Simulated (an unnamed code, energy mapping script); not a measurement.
# NaNiO2: J from the energies of magnetic orders, part 2 of 2

How strongly do the moments of NaNiO2 couple under r²SCAN? The plan is to run several orders and fit a Heisenberg model.

r²SCAN; plane waves, collinear spin, no spin–orbit coupling.

So far. Step 4 (Run 3 (parallel; cell B, 8 atoms)): The run ends ferromagnetic. For each magnetic atom its energy differs from the parallel run of the first cell by -0.01 meV, an error that one common reference would have brought in. Step 5 (Run 4 (compensated +−; cell B, 8 atoms)): The run ends antiferromagnetic, 0.86 meV a magnetic atom above the parallel order of its cell.

### Step 6. Parallel start in cell C (12 atoms)

A new cell needs its own zero of energy.

The input, input.yaml:

```yaml
crystal:
  lattice:
    - [2.665, -1.43, 0.0]
    - [0.707340739, -1.43, 5.235997538]
    - [-2.665, -7.15, 0.0]
  atoms:
    - { symbol: Na, position: [0.333333333, 0.5, 0.833333333] }
    - { symbol: Na, position: [0.666666667, 0.5, 0.166666667] }
    - { symbol: Na, position: [0.0, 0.5, 0.5] }
    - { symbol: Ni, position: [0.0, 0.0, 0.0], spin: 2.0 }
    - { symbol: Ni, position: [0.333333333, 0.0, 0.333333333], spin: 2.0 }
    - { symbol: Ni, position: [0.666666667, 0.0, 0.666666667], spin: 2.0 }
    - { symbol: O, position: [0.668333333, 0.795, 0.907333333] }
    - { symbol: O, position: [0.001666667, 0.795, 0.240666667] }
    - { symbol: O, position: [0.335, 0.795, 0.574] }
    - { symbol: O, position: [0.998333333, 0.205, 0.759333333] }
    - { symbol: O, position: [0.331666667, 0.205, 0.092666667] }
    - { symbol: O, position: [0.665, 0.205, 0.426] }
magnetization:
  spin_polarized: true
kpoints:
  mp_grid: { grid: [12, 7, 5] }
hamiltonian:
  xc: r2scan
scf:
  occupations: { method: fermi_dirac, width: 0.05 }
output:
  eigenvalues: true
```

Run with:

```sh
$ dft run input.yaml --threads 4 --pin off --max-ram 8192MiB --backend cpu --events-out ev --progress --plain --runs-dir out
```

Numbers of over 12 decimals in the logs are rounded to 6 here.

Log:

```text
Engine: dft, aarch64-unknown-linux-gnu
Pseudopotentials: kind: paw
Pseudopotential: Na, paw, valence charge 9, recommended cutoff 500 eV (meta_gga), Na.paw
Pseudopotential: Ni, paw, valence charge 18, recommended cutoff 500 eV (meta_gga), Ni.paw
Pseudopotential: O, paw, valence charge 6, recommended cutoff 500 eV (meta_gga), O.paw
Functional definition: r2SCAN
  parameter k0 = 0.174
  parameter k1 = 0.065
  parameter a1 = 4.9479
  exchange = r2scan_x(k0 = k0, k1 = k1, a1 = a1)
  correlation = r2scan_c
Crystal: 12 atoms, lattice volume = 119.725 Å³
[...]
SCF iter  19: F=—  HF=-25414.202235 eV  |F-HF|=—  |Δ(HF+E_count)|=   2.52e-6  Δρ=5.64e-6 (↑5.64e-6 ↓4.46e-6)  dr2=5.08e-8  dr2_τ=6.88e-10  dr2_m=1.84e-9  M=3.000 μB ∫|m|=3.376 μB  β_m=1.00  ethr=1.78e-10  ⟨swp⟩=2.5  Hψ=56948  notcnv=0  defer=3129  κ⁻¹=1.8e-6(r=8)
SCF iter  20: F=—  HF=-25414.202235 eV  |F-HF|=—  |Δ(HF+E_count)|=   4.82e-8  Δρ=6.71e-6 (↑5.49e-6 ↓6.71e-6)  dr2=1.01e-7  dr2_τ=8.05e-10  dr2_m=1.69e-9  M=3.000 μB ∫|m|=3.376 μB  β_m=1.00  ethr=4.34e-11  ⟨swp⟩=2.0  Hψ=55920  notcnv=0  defer=3129  κ⁻¹=3.7e-5(r=8)
```

Wall time 4.1 min (4 threads of Arm Neoverse V1, shared host); peak memory 3 GiB.

The run was stopped unfinished when the time set aside for it ran out, so what it printed is not taken as a result.

### Step 7. Run 6 (parallel; cell D, 8 atoms)

A new cell needs its own zero of energy.

This run holds the same structure in another cell (b 5.330 → 3.024 Å, c 5.590 → 10.567 Å, α 110.5 → 96.8°, γ 90.0 → 118.2°).

The input, input.yaml:

```yaml
crystal:
  lattice:
    - [0.0, 2.86, 0.0]
    - [2.665, -1.43, 0.0]
    - [-1.414681478, 0.0, -10.471995076]
  atoms:
    - { symbol: Na, position: [0.75, 0.5, 0.25] }
    - { symbol: Na, position: [0.25, 0.5, 0.75] }
    - { symbol: Ni, position: [0.5, 0.0, 0.5], spin: 2.0 }
    - { symbol: Ni, position: [0.0, 0.0, 0.0], spin: 2.0 }
    - { symbol: O, position: [0.3805, 0.761, 0.1025] }
    - { symbol: O, position: [0.8805, 0.761, 0.6025] }
    - { symbol: O, position: [0.1195, 0.239, 0.3975] }
    - { symbol: O, position: [0.6195, 0.239, 0.8975] }
magnetization:
  spin_polarized: true
kpoints:
  mp_grid: { grid: [14, 14, 4] }
hamiltonian:
  xc: r2scan
scf:
  occupations: { method: fermi_dirac, width: 0.05 }
output:
  eigenvalues: true
```

Log:

```text
[...]
Crystal: 8 atoms, lattice volume = 79.816 Å³
Basis set: ecut = 500 eV, 2031 PW (Γ), exchange–correlation on 96×96×320 points (64 copies of the dense FFT grid, shifted against one another)
Bands: 50, of which v1, the nominal top of the filled ones, is band 39 counted from 1 (38 counted from 0)
Symmetry: 8 space group operations
[...]
k-points: 219 of 784
[...]
k-point 0 ↑: bands = [... 35 lower, 7.3594, 7.3845, 7.4678, 9.0888, 9.1583, 10.0953, 10.1549, 13.6188, ... 7 higher]
  k-point 1 ↑: bands = [... 35 lower, 7.3718, 7.3835, 7.4627, 9.0997, 9.1488, 10.1042, 10.1463, 13.8160, ... 7 higher]
  k-point 2 ↑: bands = [... 35 lower, 7.3430, 7.4414, 7.4414, 9.1249, 9.1249, 10.1254, 10.1254, 14.3441, ... 7 higher]
  k-point 218 ↓: bands = [... 35 lower, 7.5230, 8.2210, 8.2242, 10.6893, 10.7906, 10.8111, 10.8741, 18.4261, ... 7 higher]
[key lines of the parts left out:]
SCF converged after 20 iterations
Magnetization: 2.0000 μB (40.0000 up, 38.0000 down)
Free energy (F): -16942.801502 eV
Fermi energy:    9.160258 eV
```

The job ended after 1.7 min (4 threads; peak memory 1.7 GiB; 6.6 min of CPU time).

The run ends ferromagnetic. For each magnetic atom its energy differs from the parallel run of the first cell by 0.00 meV, an error that one common reference would have brought in.

### Step 8. Compensated +− start in cell D (8 atoms)

This order reverses 0 of the 2 neighbours at 2.86 Å, 0 of the 4 neighbours at 3.02 Å and 4 of the 4 neighbours at 5.47 Å, counted for an average magnetic atom.

Edit input.yaml of step 7 so:

```diff
@@ -9,3 +9,3 @@
     - { symbol: Ni, position: [0.5, 0.0, 0.5], spin: 2.0 }
-    - { symbol: Ni, position: [0.0, 0.0, 0.0], spin: 2.0 }
+    - { symbol: Ni, position: [0.0, 0.0, 0.0], spin: -2.0 }
     - { symbol: O, position: [0.3805, 0.761, 0.1025] }
```

Log:

```text
[...]
Crystal: 8 atoms, lattice volume = 79.816 Å³
Basis set: ecut = 500 eV, 2031 PW (Γ), exchange–correlation on 96×96×320 points (64 copies of the dense FFT grid, shifted against one another)
Bands: 50, of which v1, the nominal top of the filled ones, is band 39 counted from 1 (38 counted from 0)
Symmetry: 4 space group operations
[...]
k-points: 219 of 784
[...]
k-point 0 ↑: bands = [... 35 lower, 7.3819, 7.6282, 7.8931, 9.1241, 10.1274, 11.0897, 11.1163, 13.7002, ... 7 higher]
  k-point 1 ↑: bands = [... 35 lower, 7.4096, 7.6193, 7.9048, 9.1251, 10.1279, 11.0909, 11.1160, 13.8952, ... 7 higher]
  k-point 2 ↑: bands = [... 35 lower, 7.4256, 7.6116, 7.9145, 9.1260, 10.1285, 11.0920, 11.1157, 14.3550, ... 7 higher]
  k-point 218 ↓: bands = [... 35 lower, 7.5196, 7.8116, 8.2130, 8.4105, 9.6204, 10.7467, 10.8330, 18.3816, ... 7 higher]
[key lines of the parts left out:]
SCF converged after 20 iterations
Magnetization: 0.0000 μB (39.0000 up, 39.0000 down)
Free energy (F): -16942.800575 eV
Fermi energy:    9.183464 eV
```

The job ended after 60 s (4 threads; peak memory 1.6 GiB; 3.9 min of CPU time).

The run ends antiferromagnetic, 0.32 meV a magnetic atom above the parallel order of its cell (energies taken at zero occupation width, not the printed F).

### Step 9. Order 8: parallel, cell E of 8 atoms

A new cell needs its own zero of energy.

This run holds the same structure in another cell (a 2.860 → 3.024 Å, b 3.024 → 5.050 Å, c 10.567 → 5.474 Å, α 96.8 → 106.9°, β 90.0 → 90.6°, γ 118.2 → 93.6°).

The input, input.yaml:

```yaml
crystal:
  lattice:
    - [-2.665, 1.43, 0.0]
    - [2.665, 4.29, 0.0]
    - [-0.707340739, -1.43, -5.235997538]
  atoms:
    - { symbol: Na, position: [0.0, 0.5, 0.5] }
    - { symbol: Na, position: [0.5, 0.0, 0.5] }
    - { symbol: Ni, position: [0.5, 0.5, 0.0], spin: 2.0 }
    - { symbol: Ni, position: [0.0, 0.0, 0.0], spin: 2.0 }
    - { symbol: O, position: [0.4805, 0.2415, 0.205] }
    - { symbol: O, position: [0.9805, 0.7415, 0.205] }
    - { symbol: O, position: [0.5195, 0.7585, 0.795] }
    - { symbol: O, position: [0.0195, 0.2585, 0.795] }
magnetization:
  spin_polarized: true
kpoints:
  mp_grid: { grid: [12, 8, 7] }
hamiltonian:
  xc: r2scan
scf:
  occupations: { method: fermi_dirac, width: 0.05 }
output:
  eigenvalues: true
```

Log:

```text
[...]
Crystal: 8 atoms, lattice volume = 79.816 Å³
Basis set: ecut = 500 eV, 2037 PW (Γ), exchange–correlation on 96×160×160 points (64 copies of the dense FFT grid, shifted against one another)
Bands: 50, of which v1, the nominal top of the filled ones, is band 39 counted from 1 (38 counted from 0)
Symmetry: 4 space group operations
[...]
k-points: 338 of 672
[...]
k-point 0 ↑: bands = [... 35 lower, 7.2906, 7.3595, 7.3847, 8.9161, 9.0887, 9.7681, 10.0951, 13.6188, ... 7 higher]
  k-point 1 ↑: bands = [... 35 lower, 7.3461, 7.3687, 7.3950, 8.9000, 9.1027, 9.7462, 10.1066, 13.8740, ... 7 higher]
  k-point 2 ↑: bands = [... 35 lower, 7.3161, 7.3341, 7.4499, 8.8627, 9.1325, 9.7004, 10.1319, 14.5373, ... 7 higher]
  k-point 337 ↓: bands = [... 35 lower, 7.5206, 7.7948, 7.8635, 10.8222, 11.0634, 11.0640, 11.1314, 17.4973, ... 7 higher]
[key lines of the parts left out:]
SCF converged after 20 iterations
Magnetization: 2.0000 μB (40.0000 up, 38.0000 down)
Free energy (F): -16942.801496 eV
Fermi energy:    9.159930 eV
```

It took 3 min on 4 threads; peak memory 2.3 GiB.

The run ends ferromagnetic. For each magnetic atom its energy differs from the parallel run of the first cell by 0.01 meV, an error that one common reference would have brought in.

### Step 10. Compensated +− start in cell E (8 atoms)

This order reverses 2 of the 2 neighbours at 2.86 Å, 2 of the 4 neighbours at 3.02 Å and 2 of the 4 neighbours at 5.47 Å, counted for an average magnetic atom.

Edit input.yaml of step 9 so:

```diff
@@ -9,3 +9,3 @@
     - { symbol: Ni, position: [0.5, 0.5, 0.0], spin: 2.0 }
-    - { symbol: Ni, position: [0.0, 0.0, 0.0], spin: 2.0 }
+    - { symbol: Ni, position: [0.0, 0.0, 0.0], spin: -2.0 }
     - { symbol: O, position: [0.4805, 0.2415, 0.205] }
```

Log:

```text
[...]
Crystal: 8 atoms, lattice volume = 79.816 Å³
Basis set: ecut = 500 eV, 2037 PW (Γ), exchange–correlation on 96×160×160 points (64 copies of the dense FFT grid, shifted against one another)
Bands: 50, of which v1, the nominal top of the filled ones, is band 39 counted from 1 (38 counted from 0)
Symmetry: 2 space group operations
[...]
k-points: 338 of 672
[...]
k-point 0 ↑: bands = [... 35 lower, 7.5623, 7.6029, 7.6547, 9.0549, 9.9275, 10.9556, 11.1079, 13.7049, ... 7 higher]
  k-point 1 ↑: bands = [... 35 lower, 7.5171, 7.6176, 7.7220, 9.0536, 9.9150, 10.9530, 11.1135, 13.9588, ... 7 higher]
  k-point 2 ↑: bands = [... 35 lower, 7.4710, 7.6448, 7.7735, 9.0488, 9.8871, 10.9498, 11.1246, 14.6205, ... 7 higher]
  k-point 337 ↓: bands = [... 35 lower, 7.1225, 7.5297, 7.7506, 8.8913, 9.9114, 10.9525, 11.0927, 17.4465, ... 7 higher]
[key lines of the parts left out:]
SCF converged after 20 iterations
Magnetization: 0.0000 μB (39.0000 up, 39.0000 down)
Free energy (F): -16942.795008 eV
Fermi energy:    9.156680 eV
```

Run time: 99 s. Hardware: 4 threads; peak memory 2.1 GiB; 6.5 min of CPU time.

The run ends antiferromagnetic, 3.10 meV a magnetic atom above the parallel order of its cell (energies taken at zero occupation width, not the printed F).

### Step 11. The fit

Each energy difference is a sum of couplings weighted by the pairs that the order reverses. A few near shells are fitted to the differences by least squares. Energies are those extrapolated to zero occupation width, not the free energies F.

Energies from the parallel order of the same cell:

```
                   order  atoms  energy (meV a magnetic atom)  moments (μB)  moments kept as typed  opposed neighbours at 2.86, 3.02, 5.47 Å
      parallel in cell A      8                          0.00          0.88                    yes                                   0, 0, 0
compensated +− in cell A      8                          3.74          0.88                    yes                                   2, 2, 2
      parallel in cell B      8                          0.00          0.88                    yes                                   0, 0, 0
compensated +− in cell B      8                          0.86          0.90                    yes                                   0, 4, 4
      parallel in cell D      8                          0.00          0.88                    yes                                   0, 0, 0
compensated +− in cell D      8                          0.32          0.88                    yes                                   0, 0, 4
      parallel in cell E      8                          0.00          0.88                    yes                                   0, 0, 0
compensated +− in cell E      8                          3.10          0.88                    yes                                   2, 2, 2
```

Couplings from the energies, with E = −Σ J e·e over ordered pairs:

```
 pair  distance (Å)  neighbours  J (meV)
Ni–Ni          2.86           2    0.747
Ni–Ni          3.02           4   0.0668
Ni–Ni          5.47           4   0.0404
```

These orders cannot tell some unfitted shells from fitted ones: the value at 2.86 Å holds J(2.86) + J(5.33) and the value at 3.02 Å holds J(3.02) + J(5.05); other unfitted shells add to the values wholly or in part. No temperature is drawn.

Adding the shell at 5.59 Å gives 0.83, -0.013, 0.12 and -0.16 meV, an exact solve that tests nothing.

Limits of this fit: some orders are gapless and others have a gap; open shells started apart; 1 of the orders did not finish or lost their signs.

### Step 12. What came out

| Property | Result |
| --- | --- |
| lowest order tried | parallel |
| largest fitted value (a combination of shells), Ni–Ni at 2.86 Å | 0.747 meV |

**Reading.** Of the orders tried, NaNiO2 prefers parallel moments under r²SCAN. The margin is only 0.32 meV a magnetic atom, within reach of the numerical errors of such runs. The largest fitted value is 0.75 meV, at 2.86 Å. It is a combination of shells that these orders cannot split, so neither its size nor its sign can be laid on that pair alone. The orders also reverse pairs at 5.05, 5.33 and 5.59 Å, which are not fitted, so the fitted values hold their part too. No fitted order reverses the pairs at 5.72 and 6.05 Å, so their coupling is unknown and is set to zero in the model. With 4 differences for 3 couplings the fit misses by 0.32 meV at most, which is not small: farther shells, terms beyond the Heisenberg form or the mesh can cause that. In the fitted orders moments change by up to 2.8 % against the parallel run of the same cell, so their size stays put. With a near shell that the orders cannot separate, no temperature is given. The fit is in doubt: some orders are gapless and others have a gap and open shells started apart. The couplings are then rough, the small ones most of all.

[Logs and program files are shortened in this print: banners, set-up blocks, solver, clock and traceback lines can be left out without a mark of their own.]

[Logs are printed without paths, hosts, clocks, repeated set-up lines and the standing remarks that a program may print on its own settings, such as how far it seeks lower states.]

[Hosts, paths, dates, database ids (printed as entryN), source tags and the programs' standing remarks are cut or masked in the printed files.]

[Where a cell is said to come from a database of computed structures, the database is the Materials Project.]
